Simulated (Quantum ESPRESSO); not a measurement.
# BN: band edges, effective masses and transport, part 2 of 5

Wanted: the gap, valleys, effective masses and constant-relaxation-time transport of BN.

Quantum ESPRESSO 7.5; DFT LDA, scalar-relativistic, plane waves, GBRV ultrasoft pseudopotentials.

So far, gap on the ground-state mesh (eV): step 2 (a first look on a coarse mesh) 3.62.

## (3) Relaxation

Gaps and masses hang on the geometry, which is therefore relaxed at this level first.

File relax.in:

```
&control
   calculation = 'vc-relax'
   prefix = 'x'
   outdir = './tmp'
   pseudo_dir = './pseudo'
   tprnfor = .true.
   tstress = .true.
   forc_conv_thr = 2.0d-05
   etot_conv_thr = 1.0d-07
   nstep = 40
/
&system
   ibrav = 0
   nat = 2
   ntyp = 2
   ecutwfc = 45.0
   ecutrho = 270.0
   occupations = 'fixed'
   nbnd = 6
/
&electrons
   conv_thr = 1.0d-11
   mixing_beta = 0.7
   electron_maxstep = 100
/
&ions
/
&cell
   press_conv_thr = 0.1
/
ATOMIC_SPECIES
 B      10.8100  B.upf
 N      14.0070  N.upf
CELL_PARAMETERS angstrom
     0.000000000    3.495316000    2.166091000
     1.251632000    0.000000000    2.166091000
     1.251632000    3.495316000    0.000000000
ATOMIC_POSITIONS crystal
 B      0.000049000   0.000049000   0.999951000
 N      0.666651000   0.666651000   0.333349000
K_POINTS automatic
 10 10 10 0 0 0
```

The run is started by

```sh
$ OMP_NUM_THREADS=1 mpirun -n 4 pw.x -nk 4 -in relax.in > relax.out
```

Log:

```text
[banner, memory and clock lines left out]
Program PWSCF v.7.5

     Message from routine setup:
     using ibrav=0 with symmetry is DISCOURAGED, use correct ibrav instead

     G-vector sticks info

     bravais-lattice index     =            0
     lattice parameter (alat)  =       7.7707  a.u.
     unit-cell volume          =     127.8988 (a.u.)^3
     number of atoms/cell      =            2
     number of atomic types    =            2
     number of electrons       =         8.00
     number of Kohn-Sham states=            6
     kinetic-energy cutoff     =      45.0000  Ry
     charge density cutoff     =     270.0000  Ry
     scf convergence threshold =      1.0E-11
     mixing beta               =       0.7000
     number of iterations used =            8  plain     mixing
     energy convergence thresh.=      1.0E-07
     force convergence thresh. =      2.0E-05
     press convergence thresh. =      1.0E-01
     Exchange-correlation= SLA  PZ   NOGX NOGC
                           (   1   1   0   0   0   0   0)
     nstep                     =           40

     celldm(1)=   7.770701  celldm(2)=   0.000000  celldm(3)=   0.000000
     celldm(4)=   0.000000  celldm(5)=   0.000000  celldm(6)=   0.000000

     crystal axes: (cart. coord. in units of alat)
               a(1) = (   0.000000   0.850012   0.526763 )
               a(2) = (   0.304379   0.000000   0.526763 )
               a(3) = (   0.304379   0.850012   0.000000 )

     reciprocal axes: (cart. coord. in units 2 pi/alat)
               b(1) = ( -1.642686  0.588227  0.949193 )
               b(2) = (  1.642686 -0.588227  0.949193 )
               b(3) = (  1.642686  0.588227 -0.949193 )

     PseudoPot. # 1 for B  read from file:
     ./pseudo/B.upf
     Pseudo is Ultrasoft + core correction, Zval =  3.0
     Using radial grid of  781 points,  4 beta functions with:
                l(1) =   0
                l(2) =   0
                l(3) =   1
                l(4) =   1
     Q(r) pseudized with  8 coefficients,  rinner =    1.100   1.100   1.100

     PseudoPot. # 2 for N  read from file:
     ./pseudo/N.upf
     Pseudo is Ultrasoft + core correction, Zval =  5.0
     Using radial grid of  729 points,  4 beta functions with:
                l(1) =   0
                l(2) =   0
                l(3) =   1
                l(4) =   1
     Q(r) pseudized with  8 coefficients,  rinner =    0.900   0.900   0.900

     atomic species   valence    mass     pseudopotential
     B                 3.00    10.81000     B ( 1.00)
     N                 5.00    14.00700     N ( 1.00)

      4 Sym. Ops. (no inversion) found

   Cartesian axes

     site n.     atom                  positions (alat units)
         1        B      tau(   1) = (   0.3043795   0.8500121   0.0000516  )
         2        N      tau(   2) = (   0.3043795   0.8500121   0.7023343  )

     number of k points=   171

     Number of k-points >= 100: set verbosity='high' to print them.

     Dense  grid:     9671 G-vectors     FFT dimensions: (  45,  25,  40)

     Smooth grid:     5183 G-vectors     FFT dimensions: (  36,  24,  30)

     Initial potential from superposition of free atoms

     starting charge       7.9998, renormalised to       8.0000
     Starting wfcs are    8 randomized atomic wfcs

     per-process dynamical memory:    15.7 Mb

     Self-consistent Calculation

     iteration #  1     ecut=    45.00 Ry     beta= 0.70
     Davidson diagonalization with overlap
     ethr =  1.00E-02,  avg # of iterations =  2.7

     total energy              =     -26.59345310 Ry
     estimated scf accuracy    <       0.40242883 Ry

     iteration #  2     ecut=    45.00 Ry     beta= 0.70
     Davidson diagonalization with overlap
     ethr =  5.03E-03,  avg # of iterations =  2.0

     total energy              =     -26.69660406 Ry
     estimated scf accuracy    <       0.19804214 Ry

     iteration #  3     ecut=    45.00 Ry     beta= 0.70
     Davidson diagonalization with overlap
     ethr =  2.48E-03,  avg # of iterations =  1.7

     total energy              =     -26.73231598 Ry
     estimated scf accuracy    <       0.00143090 Ry

     iteration #  4     ecut=    45.00 Ry     beta= 0.70
     Davidson diagonalization with overlap
     ethr =  1.79E-05,  avg # of iterations =  5.7

     total energy              =     -26.73323421 Ry
     estimated scf accuracy    <       0.00059948 Ry

     iteration #  5     ecut=    45.00 Ry     beta= 0.70
     Davidson diagonalization with overlap
     ethr =  7.49E-06,  avg # of iterations =  2.3

     total energy              =     -26.73336295 Ry
     estimated scf accuracy    <       0.00002241 Ry

     iteration #  6     ecut=    45.00 Ry     beta= 0.70
     Davidson diagonalization with overlap
     ethr =  2.80E-07,  avg # of iterations =  2.2

     total energy              =     -26.73336415 Ry
     estimated scf accuracy    <       0.00000192 Ry

     iteration #  7     ecut=    45.00 Ry     beta= 0.70
     Davidson diagonalization with overlap
     ethr =  2.40E-08,  avg # of iterations =  2.1

     total energy              =     -26.73336462 Ry
     estimated scf accuracy    <          3.0E-09 Ry

     iteration #  8     ecut=    45.00 Ry     beta= 0.70
     Davidson diagonalization with overlap
     ethr =  3.78E-11,  avg # of iterations =  4.2

     total energy              =     -26.73336463 Ry
     estimated scf accuracy    <          6.9E-10 Ry

     iteration #  9     ecut=    45.00 Ry     beta= 0.70
     Davidson diagonalization with overlap
     ethr =  8.57E-12,  avg # of iterations =  1.3

     total energy              =     -26.73336463 Ry
     estimated scf accuracy    <          1.4E-10 Ry

     iteration # 10     ecut=    45.00 Ry     beta= 0.70
     Davidson diagonalization with overlap
     ethr =  1.78E-12,  avg # of iterations =  2.1

     total energy              =     -26.73336463 Ry
     estimated scf accuracy    <          1.1E-11 Ry

     iteration # 11     ecut=    45.00 Ry     beta= 0.70
     Davidson diagonalization with overlap
     ethr =  1.39E-13,  avg # of iterations =  1.2

     End of self-consistent calculation

     Number of k-points >= 100: set verbosity='high' to print the bands.

     highest occupied, lowest unoccupied level (ev):     3.9885    7.6891

!    total energy              =     -26.73336463 Ry
     estimated scf accuracy    <          2.4E-12 Ry

     The total energy is the sum of the following terms:
     one-electron contribution =     -10.10482457 Ry
     hartree contribution      =       8.98860633 Ry
     xc contribution           =      -8.39760770 Ry
[...]
-0.00000000  -0.00000009  -0.00000000           -0.00       -0.01       -0.00
   0.00000000  -0.00000000  -0.00000026            0.00       -0.00       -0.04

     Energy error            =      1.5E-08 Ry
     Gradient error          =      9.8E-07 Ry/Bohr
     Cell gradient error     =      5.4E-02 kbar

     bfgs converged in  14 scf cycles and  13 bfgs steps
     (criteria: energy <  1.0E-07 Ry, force <  2.0E-05 Ry/Bohr, cell <  1.0E-01 kbar)

     End of BFGS Geometry Optimization

     Final enthalpy           =     -26.7339549215 Ry

     File ./tmp/x.bfgs deleted, as requested
Begin final coordinates
     new unit-cell volume =    118.16524 a.u.^3 (    17.51028 Ang^3 )
     density =      2.35345 g/cm^3

CELL_PARAMETERS (angstrom)
   0.000000000   3.257937797   2.155669083
   1.246631954  -0.000000000   2.155669083
   1.246631954   3.257937797  -0.000000000

ATOMIC_POSITIONS (crystal)
B                0.0001333081        0.0001333081        0.9998666919
N                0.6665666919        0.6665666919        0.3334333081
End final coordinates

     Writing config-only to output data dir ./tmp/x.save/ :
     XML data file

     Final scf calculation at the relaxed structure.
     The G-vectors are recalculated for the final unit cell
     Results may differ from those at the preceding step.

     G-vector sticks info

     bravais-lattice index     =            0
     lattice parameter (alat)  =       7.7707  a.u.
     unit-cell volume          =     118.1652 (a.u.)^3
     number of atoms/cell      =            2
     number of atomic types    =            2
     number of electrons       =         8.00
     number of Kohn-Sham states=            6
     kinetic-energy cutoff     =      45.0000  Ry
     charge density cutoff     =     270.0000  Ry
     scf convergence threshold =      1.8E-13
     mixing beta               =       0.7000
     number of iterations used =            8  plain     mixing
     press convergence thresh. =      1.0E-01
     Exchange-correlation= SLA  PZ   NOGX NOGC
                           (   1   1   0   0   0   0   0)

     celldm(1)=   7.770701  celldm(2)=   0.000000  celldm(3)=   0.000000
     celldm(4)=   0.000000  celldm(5)=   0.000000  celldm(6)=   0.000000

     crystal axes: (cart. coord. in units of alat)
               a(1) = (   0.000000   0.792285   0.524229 )
               a(2) = (   0.303164  -0.000000   0.524229 )
               a(3) = (   0.303164   0.792285  -0.000000 )

     reciprocal axes: (cart. coord. in units 2 pi/alat)
               b(1) = ( -1.649275  0.631086  0.953782 )
               b(2) = (  1.649275 -0.631086  0.953782 )
               b(3) = (  1.649275  0.631086 -0.953782 )

     PseudoPot. # 1 for B  read from file:
     ./pseudo/B.upf
     Pseudo is Ultrasoft + core correction, Zval =  3.0
     Using radial grid of  781 points,  4 beta functions with:
                l(1) =   0
                l(2) =   0
                l(3) =   1
                l(4) =   1
     Q(r) pseudized with  8 coefficients,  rinner =    1.100   1.100   1.100

     PseudoPot. # 2 for N  read from file:
     ./pseudo/N.upf
     Pseudo is Ultrasoft + core correction, Zval =  5.0
     Using radial grid of  729 points,  4 beta functions with:
                l(1) =   0
                l(2) =   0
                l(3) =   1
                l(4) =   1
     Q(r) pseudized with  8 coefficients,  rinner =    0.900   0.900   0.900

     atomic species   valence    mass     pseudopotential
     B                 3.00    10.81000     B ( 1.00)
     N                 5.00    14.00700     N ( 1.00)

      4 Sym. Ops. (no inversion) found

   Cartesian axes

     site n.     atom                  positions (alat units)
         1        B      tau(   1) = (   0.3031635   0.7922850   0.0001398  )
         2        N      tau(   2) = (   0.3031635   0.7922850   0.6988667  )

     number of k points=   171

     Number of k-points >= 100: set verbosity='high' to print them.

     Dense  grid:     8877 G-vectors     FFT dimensions: (  40,  25,  36)

     Smooth grid:     4793 G-vectors     FFT dimensions: (  32,  24,  30)

     Initial potential from superposition of free atoms

     starting charge       7.9998, renormalised to       8.0000
     Starting wfcs are    8 randomized atomic wfcs

     per-process dynamical memory:    14.9 Mb

     Self-consistent Calculation

[...]
c_bands:  1 eigenvalues not converged
     c_bands:  1 eigenvalues not converged
     c_bands:  1 eigenvalues not converged
     c_bands:  1 eigenvalues not converged
     c_bands:  1 eigenvalues not converged
     c_bands:  1 eigenvalues not converged
[...]
total energy              =     -26.73302153 Ry
[...]
iteration #  4     ecut=    45.00 Ry     beta= 0.70
     Davidson diagonalization with overlap
     ethr =  1.55E-05,  avg # of iterations =  4.4

     total energy              =     -26.73376592 Ry
     estimated scf accuracy    <       0.00043095 Ry

     iteration #  5     ecut=    45.00 Ry     beta= 0.70
     Davidson diagonalization with overlap
     ethr =  5.39E-06,  avg # of iterations =  2.1

     total energy              =     -26.73386293 Ry
     estimated scf accuracy    <       0.00002991 Ry

     iteration #  6     ecut=    45.00 Ry     beta= 0.70
     Davidson diagonalization with overlap
     ethr =  3.74E-07,  avg # of iterations =  1.4

     total energy              =     -26.73386561 Ry
     estimated scf accuracy    <       0.00000120 Ry

     iteration #  7     ecut=    45.00 Ry     beta= 0.70
     Davidson diagonalization with overlap
     ethr =  1.50E-08,  avg # of iterations =  2.3

     total energy              =     -26.73386606 Ry
     estimated scf accuracy    <       0.00000001 Ry

     iteration #  8     ecut=    45.00 Ry     beta= 0.70
     Davidson diagonalization with overlap
     ethr =  1.71E-10,  avg # of iterations =  2.6

     total energy              =     -26.73386607 Ry
     estimated scf accuracy    <          2.6E-09 Ry

     iteration #  9     ecut=    45.00 Ry     beta= 0.70
     Davidson diagonalization with overlap
     ethr =  3.25E-11,  avg # of iterations =  2.0

     total energy              =     -26.73386607 Ry
     estimated scf accuracy    <          2.3E-11 Ry

     iteration # 10     ecut=    45.00 Ry     beta= 0.70
     Davidson diagonalization with overlap
     ethr =  2.82E-13,  avg # of iterations =  3.4

     total energy              =     -26.73386607 Ry
     estimated scf accuracy    <          2.0E-12 Ry

     iteration # 11     ecut=    45.00 Ry     beta= 0.70
     Davidson diagonalization with overlap
     ethr =  1.00E-13,  avg # of iterations =  1.0

     End of self-consistent calculation

     Number of k-points >= 100: set verbosity='high' to print the bands.

     highest occupied, lowest unoccupied level (ev):     4.9312    8.2569

!    total energy              =     -26.73386607 Ry
     estimated scf accuracy    <          5.4E-14 Ry

     The total energy is the sum of the following terms:
     one-electron contribution =      -7.46366732 Ry
     hartree contribution      =       7.91307928 Ry
     xc contribution           =      -8.42214904 Ry
     ewald contribution        =     -18.76112899 Ry

     convergence has been achieved in  11 iterations

     Forces acting on atoms (cartesian axes, Ry/au):

     atom    1 type  1   force =     0.00000000    0.00000000    0.00000111
     atom    2 type  2   force =    -0.00000000   -0.00000000   -0.00000111

     Total force =     0.000002     Total SCF correction =     0.000000

     Computing stress (Cartesian axis) and pressure

          total   stress  (Ry/bohr**3)                   (kbar)     P=        0.78
   0.00000436  -0.00000000   0.00000000            0.64       -0.00        0.00
   0.00000000   0.00000700  -0.00000000            0.00        1.03       -0.00
  -0.00000000  -0.00000000   0.00000452           -0.00       -0.00        0.67

     XML data file, charge density, pseudopotentials, collected wavefunctions
```

The job ended after 46 s (4 MPI ranks of AMD EPYC 7R13 (Zen 3), shared host; peak memory 0.08 GiB; 3.1 min of CPU time).

Relaxation path:

```csv
step,energy less that of the first step (eV),largest force (eV/Å),volume (Å³)
1,0.0000,0.0106,18.95
2,-0.0012,0.0093,18.62
3,-0.0028,0.0014,18.72
4,-0.0031,0.0006,18.69
5,-0.0034,0.0001,18.65
6,-0.0039,0.0008,18.58
7,-0.0046,0.0006,18.47
8,-0.0056,0.0015,18.30
9,-0.0068,0.0026,18.06
10,-0.0079,0.0051,17.68
11,-0.0080,0.0105,17.47
12,-0.0080,0.0063,17.51
13,-0.0080,0.0037,17.52
14,-0.0080,0.0000,17.51
15,-0.0068,0.0000,17.51
```

```csv
"conventional cell, symmetrised",before,after,change
a (Å),2.503,2.493,-0.4 %
b (Å),6.991,6.516,-6.8 %
c (Å),4.332,4.311,-0.5 %
volume (Å³/atom),9.48,8.76,-7.6 %
```

The relaxed structure:

```xyz
2
Lattice="0.0000 3.2579 2.1557 1.2466 0.0000 2.1557 1.2466 3.2579 0.0000" Properties=species:S:1:pos:R:3 pbc="T T T"
B     1.2466    3.2579    0.0006
N     1.2466    3.2579    2.8738
```

Numbers from this step:

```yaml
free_energy: -363.7328 eV
energy_per_atom: -181.8664 eV
volume_per_atom: 8.755 Å³
pressure: 0.078 GPa
gap_on_the_ground_state_mesh: 3.326 eV
```

The relaxation ends with a largest force of 2.9e-5 eV/Å.

(Part 2 of 5 ends here.)

[Launcher and loader lines and one remark on files are left out of these logs.]

[Logs are printed without paths, hosts, clocks, repeated set-up lines and the standing remarks that a program may print on its own settings, such as how far it seeks lower states.]

[Hosts, paths, dates, database ids (printed as entryN), source tags and the programs' standing remarks are cut or masked in the printed files.]
